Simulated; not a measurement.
# Monolayer T-TaS2: surface electronic structure, part 3 of 3

Aim: the bands that angle-resolved photoemission would see on monolayer T-TaS2, and the vacuum level. The plain 1×1 cell leaves out the charge-density wave that the real sheet forms.

DFT, PBEsol, plane-wave PAW, default files, scalar-relativistic (the session's first sound run).

So far, work function, upper face (eV): step 2 (relaxation) 5.07; step 3 (layer-resolved bands, DOS and potential) 5.07.

**4. With spin–orbit coupling**

This step: DFT, PBEsol, plane-wave PAW, default files, with spin-orbit coupling.

Spin–orbit coupling splits and shifts levels of heavy atoms, so the bands are solved again with spinors.

The input, input.yaml:

```yaml
crystal:
  lattice:
    - [3.3598245401, 0.0, 0.0]
    - [-1.67991227, 2.9096934039, 0.0]
    - [0.0, 0.0, 18.0472455731]
  atoms:
    - { symbol: S, position: [0.6666666667, 0.3333333333, 0.5839388331] }
    - { symbol: Ta, position: [0.0, 0.0, 0.4999839036], spin: 0.6, spin_axis: [0, 0, -1] }
    - { symbol: S, position: [0.3333333333, 0.6666666667, 0.4160323853] }
magnetization:
  noncollinear: true
  spin_orbit: true
kpoints:
  mp_grid: { grid: [12, 12, 1] }
  band_path:
    path:
      - [0.3333333333333, 0.3333333333333, 0.0]
      - [0.0, 0.0, 0.0]
      - [0.5, 0.0, 0.0]
      - [0.3333333333333, 0.3333333333333, 0.0]
    npoints: 20
scf:
  occupations: { method: fermi_dirac, width: 0.05 }
  n_extra_bands: 16
hamiltonian:
  xc: pbesol
  pseudopotentials: { kind: paw_fr }
output:
  forces: true
  write_potential: true
  volumetric_format: []
  fatbands: true
```

Run with:

```sh
$ dft run input.yaml --threads 2 --pin off --max-ram 4096MiB --backend cpu --events-out ev --progress --plain --runs-dir out
```

Numbers of over 12 decimals in the logs are rounded to 6 here.

The log of the run:

```text
[...]
Crystal: 3 atoms, lattice volume = 176.431 Å³
Basis set: ecut = 420 eV, 3517 PW (Γ), exchange–correlation on 48×48×250 points (8 copies of the dense FFT grid, shifted against one another)
Bands: 41, of which v1, the nominal top of the filled ones, is band 25 counted from 1 (24 counted from 0)
Symmetry: 6 space group operations + 6 with time reversal
[...]
k-points: 19 of 144 (time reversal used)
Projection manifold: j_resolved (fully-relativistic pseudo-atomic orbitals)
[...]
Starting moments: Σ|m| = 0.6 μB on 1 of 3 sites
[...]
SCF iter   1: F=—  HF=-11602.121668 eV  |F-HF|=—  |Δ(HF+E_count)|=         —  Δρ=2.73e-2  dr2=1.68e0  dr2_m=9.29e-2  ethr=3.10e-3  |M|=1.50e-1 ∫|m|=1.76e-1 μB  |m|>n=1.7e-1 m-floor=1.7e-1 τ_xc=3.1e-16 mc-row=1.7e-1  β_m=0.30  ⟨swp⟩=10.0  Hψ=5084  notcnv=0  defer=95
[...]
SCF iter   7: F=—  HF=-11601.622853 eV  |F-HF|=—  |Δ(HF+E_count)|=   9.29e-4  Δρ=2.50e-3  dr2=6.84e-6  dr2_m=2.53e-3  ethr=4.78e-7  |M|=5.31e-2 ∫|m|=7.23e-2 μB  |m|>n=2.1e-1 m-floor=2.1e-1 τ_xc=3.0e-5 mc-row=2.1e-1 uncertified=3268  β_m=0.30  ⟨swp⟩=2.9  Hψ=1375  notcnv=0  defer=159
[...]
spin-set hold released at iteration 7 (site moments contracting): the magnetisation degrees of freedom join the quasi-Newton model from the next iteration; the mixer history was flushed
SCF iter   8: F=—  HF=-11601.623327 eV  |F-HF|=—  |Δ(HF+E_count)|=   4.74e-4  Δρ=1.92e-3  dr2=2.46e-6  dr2_m=1.49e-3  ethr=2.74e-8  |M|=4.53e-2 ∫|m|=6.20e-2 μB  |m|>n=2.0e-1 m-floor=2.0e-1 τ_xc=2.4e-5 mc-row=2.0e-1 uncertified=3181  β_m=0.65  ⟨swp⟩=2.8  Hψ=1308  notcnv=0  defer=159
[...]
SCF iter  15: F=-11601.624537 eV  HF=-11601.624537 eV  |F-HF|=1.09e-11  |Δ(HF+E_count)|=  5.18e-10  Δρ=1.58e-7  dr2=1.01e-11  dr2_m=1.17e-11  ethr=1.55e-12  |M|=2.18e-6 ∫|m|=5.42e-6 μB  |m|>n=0.0e0 m-floor=0.0e0 τ_xc=1.5e-11 mc-row=0.0e0  ⟨swp⟩=10.4  Hψ=4129  notcnv=0
[...]
SCF 1 converged in 15 iterations: F = -11601.624537 eV  dr2 = 1.01e-11
[...]
SCF converged after 15 iterations
Magnetization: |M| = 0.0000 μB,  M = (+0.0000, -0.0000, +0.0000) μB
Absolute magnetization: 0.0000 μB (∫|m|, with the PAW one-centre terms)
  site 0: m = (+0.0000, +0.0000, -0.0000) μB, |m| = 0.0000 μB  (R = 1.02 Å)
  site 1: m = (+0.0000, -0.0000, +0.0000) μB, |m| = 0.0000 μB  (R = 1.02 Å)
  site 2: m = (-0.0000, -0.0000, -0.0000) μB, |m| = 0.0000 μB  (R = 1.02 Å)
Free energy (F): -11601.624537 eV
[...]
Internal energy: -11601.611099 eV  (E = F + TS)
E sigma→0 (E₀):  -11601.617818 eV
Entropy (-TS):   -0.013438 eV (-4.479 meV/atom)
Fermi energy:    -0.001463 eV
[...]
--- Forces (eV/Å), atoms counted from 1 ---
  atom   1  S      0.00000000    -0.00000000     0.03384173
  atom   2  Ta    -0.00000000    -0.00000000     0.00000000
  atom   3  S     -0.00000000     0.00000000    -0.03384173
  max |Σ_I F_I| component: 4.41e-24 eV/Å
--- Band table (eV; the first three rows and the last of 19) ---
  k-point 0: bands = [... 21 lower, -0.8321, -0.6952, -0.6952, -0.0172, -0.0172, 0.0671, 0.0671, 0.5259, ... 12 higher]
  k-point 1: bands = [... 21 lower, -1.5864, -1.1809, -1.1809, 0.1032, 0.1032, 0.4854, 0.4854, 0.8045, ... 12 higher]
  k-point 2: bands = [... 21 lower, -2.0589, -1.7081, -1.7081, -0.1363, -0.1363, 1.0709, 1.0709, 1.2981, ... 12 higher]
  k-point 18: bands = [... 21 lower, -3.6099, -3.4269, -3.4269, 1.2679, 1.2679, 1.5312, 1.5312, 1.8194, ... 12 higher]
```

It took 38 s on 2 threads of AMD EPYC 9R45, shared host; peak memory 0.88 GiB.

This step gave:

- free energy: -11601.6245 eV
- energy at zero smearing: -11601.6178 eV
- smearing term TS: 0.01344 eV
- Fermi energy: -0.001463 eV
- symmetry operations: 6
- work function, upper face: 5.072 eV
- work function, lower face: 5.072 eV

The electronic bands at the labelled points (eV, zero at the Fermi level; # counts the bands kept):

```tsv
point	#9	#10	#11	#12	#13	#14	#15	#16
K	-3.42	-3.42	1.27	1.27	1.53	1.53	1.82	1.82
halfway	-2.04	-2.04	0.28	0.28	0.79	0.79	2.37	2.37
Γ	-0.69	-0.69	-0.02	-0.02	0.07	0.07	0.53	0.53
halfway	-1.99	-1.99	-0.54	-0.54	1.53	1.53	1.76	1.76
M	-1.98	-1.98	-1.11	-1.11	2.40	2.40	3.06	3.06
halfway	-2.91	-2.91	0.07	0.07	2.14	2.14	2.54	2.54
K	-3.42	-3.42	1.27	1.27	1.53	1.53	1.82	1.82
```

Side by side:

```tsv
quantity	this run	base run	difference
work function, upper face (eV)	5.0722	5.0695	0.00270
work function, lower face (eV)	5.0722	5.0695	0.00270
```

The starting moments have collapsed: the run ends non-magnetic.

**5. Density and potential on the grid**

This step: DFT, PBEsol, plane-wave PAW, default files, scalar-relativistic.

The density, the localisation function and the potential are written on the grid, to look at the bonding.

The input, input.yaml:

```yaml
crystal:
  lattice:
    - [3.3598245401, 0.0, 0.0]
    - [-1.67991227, 2.9096934039, 0.0]
    - [0.0, 0.0, 18.0472455731]
  atoms:
    - { symbol: S, position: [0.6666666667, 0.3333333333, 0.5839388331] }
    - { symbol: Ta, position: [0.0, 0.0, 0.4999839036], spin: -0.6 }
    - { symbol: S, position: [0.3333333333, 0.6666666667, 0.4160323853] }
magnetization:
  spin_polarized: true
kpoints:
  mp_grid: { grid: [12, 12, 1] }
scf:
  occupations: { method: fermi_dirac, width: 0.05 }
  n_extra_bands: 8
hamiltonian:
  xc: pbesol
  pseudopotentials: { kind: paw }
output:
  forces: true
  write_density: true
  write_potential: true
  elf: true
  volumetric_format: npy
```

The log of the run:

```text
[...]
Crystal: 3 atoms, lattice volume = 176.431 Å³
Basis set: ecut = 420 eV, 3517 PW (Γ), exchange–correlation on 48×48×250 points (8 copies of the dense FFT grid, shifted against one another)
Bands: 21, of which v1, the nominal top of the filled ones, is band 13 counted from 1 (12 counted from 0)
Symmetry: 12 space group operations
[...]
k-points: 19 of 144
[...]
Starting moments: Σ|m| = 0.6 μB on 1 of 3 sites
[...]
SCF iter   1: F=—  HF=-11580.187845 eV  |F-HF|=—  |Δ(HF+E_count)|=         —  Δρ=1.61e-2 (↑1.24e-2 ↓1.61e-2)  dr2=1.64e0  dr2_m=3.76e-2  M=-0.100 μB ∫|m|=0.119 μB  β_m=0.30  ethr=3.10e-3  ⟨swp⟩=8.9  Hψ=5468  notcnv=0  defer=7
[...]
SCF iter  10: F=-11579.514923 eV  HF=-11579.514923 eV  |F-HF|=1.78e-10  |Δ(HF+E_count)|=   2.74e-9  Δρ=5.38e-8 (↑5.11e-8 ↓5.38e-8)  dr2=7.11e-12  dr2_m=2.32e-12  M=-0.000 μB ∫|m|=0.000 μB  ethr=1.92e-12  ⟨swp⟩=15.0  Hψ=5976  notcnv=0
SCF 1 converged in 10 iterations: F = -11579.514923 eV  dr2 = 7.11e-12
[...]
SCF converged after 10 iterations
Magnetization: -0.0000 μB (12.5000 up, 12.5000 down)
Absolute magnetization: 0.0000 μB (∫|ρ↑−ρ↓|, with the PAW one-centre terms)
[...]
Per-site moments (μB) at R_I (Å): [(-1.6449017067827065e-7, 1.015321), (4.6606622605545826e-8, 1.015321), (-1.6449017068768585e-7, 1.015321)]
Free energy (F): -11579.514923 eV
[...]
Internal energy: -11579.501757 eV  (E = F + TS)
E sigma→0 (E₀):  -11579.508340 eV
Entropy (-TS):   -0.013166 eV (-4.389 meV/atom)
Fermi energy:    0.001952 eV
[...]
--- Forces (eV/Å), atoms counted from 1 ---
  atom   1  S      0.00000000     0.00000000     0.04379345
  atom   2  Ta     0.00000000     0.00000000     0.00000000
  atom   3  S     -0.00000000    -0.00000000    -0.04379345
  max |Σ_I F_I| component: 2.63e-31 eV/Å
--- Band table (eV; the first three rows and the last of 38) ---
  k-point 0 ↑: bands = [... 9 lower, -2.6278, -0.7620, -0.7620, 0.0515, 0.0515, 0.4219, 4.0635, 4.0635, ... 4 higher]
  k-point 1 ↑: bands = [... 9 lower, -2.3551, -1.5864, -1.1899, 0.1177, 0.5095, 0.7237, 3.6915, 4.0237, ... 4 higher]
  k-point 2 ↑: bands = [... 9 lower, -2.9183, -2.0379, -1.7296, -0.1399, 1.1311, 1.2129, 3.3112, 4.0068, ... 4 higher]
  k-point 18 ↓: bands = [... 9 lower, -3.6237, -3.6237, -3.4685, 1.2989, 1.6488, 1.6488, 4.3837, 4.3837, ... 4 higher]
```

Wall time 4.1 s (2 threads); peak memory 0.56 GiB; 6 s of CPU time.

Numbers from this step:

* free energy: -11579.5149 eV
* energy at zero smearing: -11579.5083 eV
* smearing term TS: 0.01317 eV
* Fermi energy: 0.001952 eV
* symmetry operations: 12
* work function, upper face: 5.069 eV
* work function, lower face: 5.069 eV

Valence density in the ca plane at fractional y = 0.000, with atoms of Ta within 0.2 Å of it. It is the smooth field of the valence electrons, not physical close to the nuclei.

Ten steps, logarithmic in the rise over the least value, from '0' (0.0 e/Å³) to '9' (4.2 e/Å³), each cell a mean:
```
00000000000000001234899963210000000000000000
00000000000000002344688754321000000000000000
00000000000000012445444445432000000000000000
00000000000000013455443455542100000000000000
00000000000000013455444455532100000000000000
00000000000000012344566544431000000000000000
00000000000000001234799854321000000000000000
00000000000000001235899963210000000000000000
```
Columns run along c (18.0 Å), rows up along a (3.4 Å). Atoms in or near the plane, at fractional coordinates: Ta at (0.50, 0.00).

Electrostatic potential energy in the ca plane at fractional y = 0.000, with atoms of Ta within 0.2 Å of it. With pseudopotentials it is smooth inside the atoms' cores, unlike the true potential.

Ten even steps from '0' (-32 eV) to '9' (5 eV), each cell a mean:
```
99999999999999999986100038999999999999999999
99999999999999999987410268999999999999999999
99999999999999999888766778899999999999999999
99999999999999999877888887789999999999999999
99999999999999999877877887789999999999999999
99999999999999999988643578899999999999999999
99999999999999999987200058999999999999999999
99999999999999999985000037999999999999999999
```
Columns run along c (18.0 Å; values clipped at the 3rd and 97th percentile), rows up along a (3.4 Å). Atoms in or near the plane, at fractional coordinates: Ta at (0.50, 0.00).

ELF in the ca plane at fractional y = 0.000, with atoms of Ta within 0.2 Å of it. It is the smooth field of the valence electrons, not physical close to the nuclei.

Values, 5 rows by 16 columns, each cell a mean:
```
0.00 0.00 0.00 0.00 0.00 0.03 0.21 0.44 0.50 0.22 0.05 0.00 0.00 0.00 0.00 0.00
0.00 0.00 0.00 0.00 0.01 0.24 0.64 0.38 0.32 0.65 0.32 0.02 0.00 0.00 0.00 0.00
0.00 0.00 0.00 0.00 0.02 0.39 0.76 0.52 0.43 0.76 0.49 0.05 0.00 0.00 0.00 0.00
0.00 0.00 0.00 0.00 0.01 0.15 0.52 0.36 0.35 0.53 0.22 0.01 0.00 0.00 0.00 0.00
0.00 0.00 0.00 0.00 0.00 0.02 0.14 0.44 0.47 0.16 0.03 0.00 0.00 0.00 0.00 0.00
```
Columns run along c (18.0 Å), rows up along a (3.4 Å). Atoms in or near the plane, at fractional coordinates: Ta at (0.50, 0.00).

**6. Constant-energy maps**

Analysers record intensity over the zone at fixed energy, so the same weights are taken on a square grid of wave vectors.

input.yaml, the sections that differ from step 5:

```yaml
output:
  forces: true
  write_potential: true
  volumetric_format: []
  eigenstates:
    kpoints:
      - [0.2839929, -0.2620768, 0.0]
      - [0.3734938, -0.3068272, 0.0]
      - [0.4629947, -0.3515777, 0.0]
      - [-0.4475044, -0.3963281, 0.0]
      - [-0.3580035, -0.4410785, 0.0]
      - [-0.2685026, -0.485829, 0.0]
      # [... 73 more points ...]
      - [-0.0895009, 0.0447504, 0.0]
      - [0.0, 0.0, 0.0]
    e_range: [-3.0, 1.5]
    unfold:
      supercell_matrix: [[1, 0, 0], [0, 1, 0], [0, 0, 1]]
      layers:
        axis: 3
        edges: [0.193935, 0.436671, 0.457766, 0.542234, 0.563329, 0.806065]
# crystal, magnetization, kpoints, scf, hamiltonian: as in step 5
```

The log of the run:

```text
[...]
Crystal: 3 atoms, lattice volume = 176.431 Å³
Basis set: ecut = 420 eV, 3517 PW (Γ), exchange–correlation on 48×48×250 points (8 copies of the dense FFT grid, shifted against one another)
Bands: 21, of which v1, the nominal top of the filled ones, is band 13 counted from 1 (12 counted from 0)
Symmetry: 12 space group operations
[...]
k-points: 19 of 144
[...]
Starting moments: Σ|m| = 0.6 μB on 1 of 3 sites
[...]
SCF iter   1: F=—  HF=-11580.187845 eV  |F-HF|=—  |Δ(HF+E_count)|=         —  Δρ=1.61e-2 (↑1.24e-2 ↓1.61e-2)  dr2=1.64e0  dr2_m=3.76e-2  M=-0.100 μB ∫|m|=0.119 μB  β_m=0.30  ethr=3.10e-3  ⟨swp⟩=8.9  Hψ=5468  notcnv=0  defer=7
[...]
SCF iter  10: F=-11579.514923 eV  HF=-11579.514923 eV  |F-HF|=1.78e-10  |Δ(HF+E_count)|=   2.74e-9  Δρ=5.38e-8 (↑5.11e-8 ↓5.38e-8)  dr2=7.11e-12  dr2_m=2.32e-12  M=-0.000 μB ∫|m|=0.000 μB  ethr=1.92e-12  ⟨swp⟩=15.0  Hψ=5976  notcnv=0
SCF 1 converged in 10 iterations: F = -11579.514923 eV  dr2 = 7.11e-12
[...]
SCF converged after 10 iterations
Magnetization: -0.0000 μB (12.5000 up, 12.5000 down)
Absolute magnetization: 0.0000 μB (∫|ρ↑−ρ↓|, with the PAW one-centre terms)
[...]
Per-site moments (μB) at R_I (Å): [(-1.6449017067827065e-7, 1.015321), (4.6606622605545826e-8, 1.015321), (-1.6449017068768585e-7, 1.015321)]
Free energy (F): -11579.514923 eV
[...]
Internal energy: -11579.501757 eV  (E = F + TS)
E sigma→0 (E₀):  -11579.508340 eV
Entropy (-TS):   -0.013166 eV (-4.389 meV/atom)
Fermi energy:    0.001952 eV
[...]
--- Forces (eV/Å), atoms counted from 1 ---
  atom   1  S      0.00000000     0.00000000     0.04379345
  atom   2  Ta     0.00000000     0.00000000     0.00000000
  atom   3  S     -0.00000000    -0.00000000    -0.04379345
  max |Σ_I F_I| component: 2.63e-31 eV/Å
--- Band table (eV; the first three rows and the last of 38) ---
  k-point 0 ↑: bands = [... 9 lower, -2.6278, -0.7620, -0.7620, 0.0515, 0.0515, 0.4219, 4.0635, 4.0635, ... 4 higher]
  k-point 1 ↑: bands = [... 9 lower, -2.3551, -1.5864, -1.1899, 0.1177, 0.5095, 0.7237, 3.6915, 4.0237, ... 4 higher]
  k-point 2 ↑: bands = [... 9 lower, -2.9183, -2.0379, -1.7296, -0.1399, 1.1311, 1.2129, 3.3112, 4.0068, ... 4 higher]
  k-point 18 ↓: bands = [... 9 lower, -3.6237, -3.6237, -3.4685, 1.2989, 1.6488, 1.6488, 4.3837, 4.3837, ... 4 higher]
```

It took 8.1 s on 2 threads; peak memory 0.65 GiB; 15 s of CPU time.

A(k, E = +0.00 eV), top over kx and ky. Zero: Fermi level; centre [0, 0, 0]; axes [1, 0, 0], [0, 1, 0].

Values in eV⁻¹, 12 rows by 16 columns, each cell a mean:
```
0.59 0.09 0.36 1.36 0.02 0.04 0.07 0.02 0.02 0.07 0.04 0.02 1.36 0.36 0.09 0.59
1.32 0.16 0.03 0.01 0.00 0.06 0.10 0.02 0.02 0.10 0.06 0.00 0.01 0.03 0.16 1.32
0.12 0.04 0.20 0.58 0.05 0.04 0.06 0.02 0.02 0.06 0.04 0.05 0.58 0.20 0.04 0.12
0.27 0.02 0.01 0.04 0.11 0.07 0.21 0.23 0.23 0.21 0.07 0.11 0.04 0.01 0.02 0.27
0.22 1.17 0.05 0.08 0.02 0.11 0.27 0.33 0.33 0.27 0.11 0.02 0.08 0.05 1.17 0.22
0.01 0.01 0.20 0.75 0.10 0.11 0.19 0.37 0.37 0.19 0.11 0.10 0.75 0.20 0.01 0.01
0.01 0.01 0.20 0.75 0.10 0.11 0.19 0.37 0.37 0.19 0.11 0.10 0.75 0.20 0.01 0.01
0.22 1.17 0.05 0.08 0.02 0.11 0.27 0.33 0.33 0.27 0.11 0.02 0.08 0.05 1.17 0.22
0.27 0.02 0.01 0.04 0.11 0.07 0.21 0.23 0.23 0.21 0.07 0.11 0.04 0.01 0.02 0.27
0.12 0.04 0.20 0.58 0.05 0.04 0.06 0.02 0.02 0.06 0.04 0.05 0.58 0.20 0.04 0.12
1.32 0.16 0.03 0.01 0.00 0.06 0.10 0.02 0.02 0.10 0.06 0.00 0.01 0.03 0.16 1.32
0.59 0.09 0.36 1.36 0.02 0.04 0.07 0.02 0.02 0.07 0.04 0.02 1.36 0.36 0.09 0.59
```
Columns: kx (Å⁻¹) from -1.34 to 1.34; rows upwards: ky (Å⁻¹) from -1.34 to 1.34.

A(k, E = -0.50 eV), top over kx and ky. Zero: Fermi level; centre [0, 0, 0]; axes [1, 0, 0], [0, 1, 0].

Ten even steps from '0' (0.00 eV⁻¹) to '9' (2.44 eV⁻¹):
```
13000005050000031
00000006060000000
00000005050000000
29000006060000092
10020000000002001
03000000500000030
00100000000000100
00000000000000000
00000000100000000
00000000000000000
00100000000000100
03000000500000030
10020000000002001
29000006060000092
00000005050000000
00000006060000000
13000005050000031
```
Columns: kx (Å⁻¹) from -1.34 to 1.34; rows upwards: ky (Å⁻¹) from -1.34 to 1.34.

Levels are drawn here with a half width of 0.05 eV, so heights of A(k,E) don't compare between steps with other widths.

In the map at +0.00 eV the intensity peaks 1.58 Å⁻¹ from the map's centre (the map runs past the first zone), and 10 % of the points pass 30 % of that peak; the grid step of 0.17 Å⁻¹ is coarse against sharp contours.

**7. Summary of results**

* work function: 5.07 eV

The Fermi level of monolayer T-TaS2 lies 5.07 eV below the vacuum. At 1486.7 eV the valence spectrum has its highest listed peaks within 13 eV at 0.5 eV (Ta 5d), 2.6 eV (mixed, S 3p leading), 3.9 eV (Ta 5d) and 5.2 eV (Ta 5d), and the deeper S 3s line at 13.1 eV is higher still. The shell named is the one with most of the intensity, cross sections included, not always the one with most states there. In the main run, from 1486.7 eV towards hard X-rays the S 3s share grows by 11 points, as its cross section falls more slowly with photon energy than those of the shells it gains on. With spin-orbit coupling on, the work function stays within 0.02 eV. The structure comes from a computed Materials Project entry, not from a measurement. This material forms a charge-density wave below an ordering temperature, which the 1×1 cell can't hold. The in-plane lattice is the parent's, not this functional's own. Small or evenly spaced maxima in the DOS and spectra can be ripples of the k-mesh.

[Logs are printed without paths, hosts, clocks, repeated set-up lines and the standing remarks that a program may print on its own settings, such as how far it seeks lower states.]

[Hosts, paths, dates, database ids (printed as entryN), source tags and the programs' standing remarks are cut or masked in the printed files.]

[Maps of the electrostatic potential energy from the program leave out the sawtooth potential of an applied field or a dipole correction, so their vacuum need not be flat; work functions include it.]
